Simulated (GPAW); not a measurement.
## TaN: what the settings do to the optical spectrum

How far do the settings move the optical read-outs of TaN?

Method: DFT, LDA, plane-wave PAW (GPAW data sets), scalar-relativistic, RPA, optical limit, in GPAW 26.7.0.

This is a report of a sequence of runs, with most program output left out.

### Step 1. Set-up

The structure is cubic, space group Fm-3m (No. 225). Conventional cell: a = 4.358 Å, b = 4.358 Å, c = 4.358 Å, α = 90.00°, β = 90.00°, γ = 90.00°. Nearest to Ta lie 6 N at 2.18 Å. N has 6 Ta at 2.18 Å nearest. Farther neighbours and most contacts between anions are not listed.

### Step 2. Ground state

The self-consistent density comes first; it also tells whether there is a gap, which decides the occupations and the need for a Drude term.

This step: DFT, LDA, plane-wave PAW (GPAW data sets), scalar-relativistic, ground state (GPAW 26.7.0).

gs.py reads:

```python
from ase import Atoms
from ase.dft.bandgap import bandgap
from gpaw import GPAW, PW, FermiDirac

atoms = Atoms(['Ta', 'N'],
              cell=[[0.000000000000, 2.179000000000, 2.179000000000],
                    [2.179000000000, 0.000000000000, 2.179000000000],
                    [2.179000000000, 2.179000000000, 0.000000000000]],
              scaled_positions=[[0.500000000000, 0.500000000000, 0.500000000000],
                                [0.000000000000, 0.000000000000, 0.000000000000]],
              pbc=[True, True, True])
atoms.calc = GPAW(mode=PW(450), xc='LDA', kpts={'size': (9, 9, 9), 'gamma': True},
                  occupations=FermiDirac(0.05), maxiter=150, txt='gs.txt')
print('energy (eV)', atoms.get_potential_energy())
print('Fermi level (eV)', atoms.calc.get_fermi_level())
print('valence electrons', atoms.calc.get_number_of_electrons())
print('gap (eV)', bandgap(atoms.calc, output=None)[0])
print('direct gap (eV)', bandgap(atoms.calc, direct=True, output=None)[0])
atoms.calc.write('gs.gpw')
```

Started as:

```
$ OMP_NUM_THREADS=1 python gs.py
```

Wall time 4.8 s (1 thread of Arm Neoverse V2, shared host); peak memory 0.13 GiB.

This step gave:

| Item | Value |
| --- | --- |
| energy | -21.26 eV |
| Fermi energy | 15.55 eV |
| electrons | 18 |

There are states at the Fermi level within the smearing, so the occupations stay smeared and the carriers get a Drude term.

### Step 3. Bands for the response

The response needs many more empty bands than the density does.

This step: DFT, LDA, plane-wave PAW (GPAW data sets), scalar-relativistic, bands at fixed density (GPAW 26.7.0).

nscf.py reads:

```python
from ase.dft.bandgap import bandgap
from gpaw import GPAW, FermiDirac

calc = GPAW('gs.gpw').fixed_density(kpts={'size': (24, 24, 24), 'gamma': True}, nbands=28, convergence={'bands': 22},
                                    occupations=FermiDirac(0.05), txt='nscf.txt')
print('gap (eV)', bandgap(calc, output=None)[0])
print('direct gap (eV)', bandgap(calc, direct=True, output=None)[0])
print('top band over the Fermi level (eV)', min(calc.get_eigenvalues(kpt=k)[21] for k in range(len(calc.get_ibz_k_points()))) - calc.get_fermi_level())
calc.write('full.gpw', mode='all')
```

Started as:

```
$ OMP_NUM_THREADS=1 python nscf.py
```

It took 60 s on 1 thread; peak memory 0.27 GiB.

### Step 4. Dielectric function, RPA

Local fields let the induced charge screen the field inside the cell, which as a rule lowers ε, most along directions where the density is uneven.

This step: DFT, LDA, plane-wave PAW (GPAW data sets), scalar-relativistic, RPA, optical limit (GPAW 26.7.0).

df.py reads:

```python
from gpaw.response.df import DielectricFunction

df = DielectricFunction('full.gpw', frequencies={'type': 'nonlinear', 'domega0': 0.03, 'omega2': 8},
                        ecut=80,
                        eta=0.15,
                        nbands=22,
                        rate=0.03,
                        txt='df.txt')
for direction in ['x']:
    df.get_dielectric_function(xc='RPA', direction=direction, filename=f'df_{direction}.csv')
```

Started as:

```
$ OMP_NUM_THREADS=1 python df.py
```

Wall time 19 s (1 thread); peak memory 0.26 GiB.

Read-outs, printed or worked out from the files:

- main peak of the optical conductivity above 1 eV, first axis: 10.16 eV

Im ε, E ∥ x against photon energy; read off at these points:

```
photon energy (eV)  Im ε, E ∥ x
                 1         17.9
                 2         5.59
                 3         2.21
                 4         2.62
                 5         3.98
                 6         5.72
                 7         6.74
                 8         6.78
                 9         6.50
                10         6.52
                11         5.95
                12         4.91
                13         2.49
                14         1.85
                15         1.38
                16         1.18
                17         1.09
                18         1.15
                19        0.968
                20        0.848
                21         1.17
                22         1.09
                23        0.889
                24        0.570
```

### Step 5. Carrier damping, 0.01 eV

The Drude term's damping is changed.

Changes to df.py since step 4:

```diff
@@ -6,3 +6,3 @@
                         nbands=22,
-                        rate=0.03,
+                        rate=0.01,
                         txt='df.txt')
```

Started as:

```
$ OMP_NUM_THREADS=1 python df.py
```

The job ended after 19 s (1 thread; peak memory 0.26 GiB).

The runs together. Im ε against photon energy; read off at these points:

```
photon energy (eV)  base run  carrier damping, 0.01 eV
                 1      17.9                      14.3
                 2      5.59                      5.14
                 3      2.21                      2.08
                 4      2.62                      2.56
                 5      3.98                      3.95
                 6      5.72                      5.71
                 7      6.74                      6.73
                 8      6.78                      6.77
                 9      6.50                      6.49
                10      6.52                      6.51
                11      5.95                      5.94
                12      4.91                      4.90
                13      2.49                      2.49
                14      1.85                      1.85
                15      1.38                      1.38
                16      1.18                      1.18
                17      1.09                      1.09
                18      1.15                      1.15
                19     0.968                     0.968
                20     0.848                     0.848
                21      1.17                      1.17
                22      1.09                      1.09
                23     0.889                     0.888
                24     0.570                     0.569
```

The conductivity's main peak above 1 eV stays at 10.2 eV, at about the same cost with the bands' step included (this step alone took 19 s, against 19 s).

### Step 6. One more variant

In this try the input is made faulty on purpose, to show what that does.

This step: DFT, LDA, plane-wave PAW (GPAW data sets), scalar-relativistic, linear-response TDDFT with the alda2 kernel, optical limit (GPAW 26.7.0).

df.py reads:

```python
from gpaw.response.df import DielectricFunction

df = DielectricFunction('full.gpw', frequencies={'type': 'nonlinear', 'domega0': 0.03, 'omega2': 8},
                        ecut=80,
                        eta=0.15,
                        nbands=22,
                        rate=0.03,
                        txt='df.txt')
for direction in ['x']:
    df.get_dielectric_function(xc='ALDA2', direction=direction, filename=f'df_{direction}.csv')
```

Started as:

```
$ OMP_NUM_THREADS=1 python df.py
```

The job ended after 19 s (1 thread; peak memory 0.26 GiB).

The run ended with an error.

The fault put into the input: a kernel that the program lacks.

The cure is a kernel that the program knows, such as RPA or ALDA.

### Step 7. Tetrahedron sum

Another way to do the sum over the zone.

This step: DFT, LDA, plane-wave PAW (GPAW data sets), scalar-relativistic, RPA, optical limit (GPAW 26.7.0).

Changes to df.py since step 6:

```diff
@@ -6,2 +6,3 @@
                         nbands=22,
+                        integrationmode='tetrahedron integration',
                         rate=0.03,
@@ -9,2 +10,2 @@
 for direction in ['x']:
-    df.get_dielectric_function(xc='ALDA2', direction=direction, filename=f'df_{direction}.csv')
+    df.get_dielectric_function(xc='RPA', direction=direction, filename=f'df_{direction}.csv')
```

Started as:

```
$ OMP_NUM_THREADS=1 python df.py
```

The job ended after 25 s (1 thread; peak memory 0.26 GiB).

This step gave:

| Quantity | Value |
| --- | --- |
| main peak of the optical conductivity above 1 eV, first axis | 9.802 eV |

The tetrahedron sum gives smoother curves; where it departs from the point sum, at least one of the two isn't converged on this mesh.

The runs together. Table of Im ε by photon energy; read off at these points:

```
photon energy (eV)  base run  tetrahedron sum
                 1      17.9              183
                 2      5.59             17.6
                 3      2.21             4.34
                 4      2.62             3.31
                 5      3.98             4.30
                 6      5.72             5.54
                 7      6.74             6.59
                 8      6.78             6.93
                 9      6.50             6.76
                10      6.52             6.65
                11      5.95             5.93
                12      4.91             5.03
                13      2.49             2.45
                14      1.85             1.84
                15      1.38             1.38
                16      1.18             1.15
                17      1.09             1.09
                18      1.15             1.18
                19     0.968            0.975
                20     0.848            0.849
                21      1.17             1.17
                22      1.09             1.11
                23     0.889            0.914
                24     0.570            0.578
```

The conductivity's main peak above 1 eV goes from 10.2 to 9.80 eV, at about the same cost with the bands' step included (this step alone took 25 s, against 19 s).

### Step 8. Runs side by side

Missteps, static runs and runs along another axis are left out of this table.

Times include the step that made the bands; memory is that of the last step alone.

Times are for 1 thread of Arm Neoverse V2, shared host. The runs compared:

| no. | run | main peak of the optical conductivity above 1 eV, first axis (eV) | time | memory (GiB) |
| --- | --- | --- | --- | --- |
| 1 | dielectric function, RPA | 10.16 | 78 s | 0.26 |
| 2 | carrier damping, 0.01 eV | 10.16 | 78 s | 0.26 |
| 3 | tetrahedron sum | 9.802 | 84 s | 0.26 |

### Step 9. What came out

```
main peak of the optical conductivity above 1 eV, first axis : 10.2 eV
```

**Reading.** The conductivity's main peak above 1 eV, missteps apart, moves most in “tetrahedron sum” (-4 %). It changes by under 1 % in “carrier damping, 0.01 eV”. The carriers' damping of 0.03 eV is typed, not computed; it shapes the response at the lowest energies. Spin-orbit coupling is left out although heavy atoms are present. The sum runs over mesh points, so small or evenly spaced maxima can still be ripples of the mesh. In this version of GPAW the matrix elements of the optical limit are incomplete, which can lower ε − 1 by up to a tenth where first-row anions or d states rule, and shift it by more in d metals. GPAW's carrier term has the form −ωp²/(ω + i·rate)², which damps like twice the rate and fails at low energy, so the curves leave the lowest energies out.

[Machine, clock and banner lines and Python warnings are left out of the logs.]

[Logs are printed without paths, hosts, clocks, repeated set-up lines and the standing remarks that a program may print on its own settings, such as how far it seeks lower states.]

[Hosts, paths, dates, database ids (printed as entryN), source tags and the programs' standing remarks are cut or masked in the printed files.]
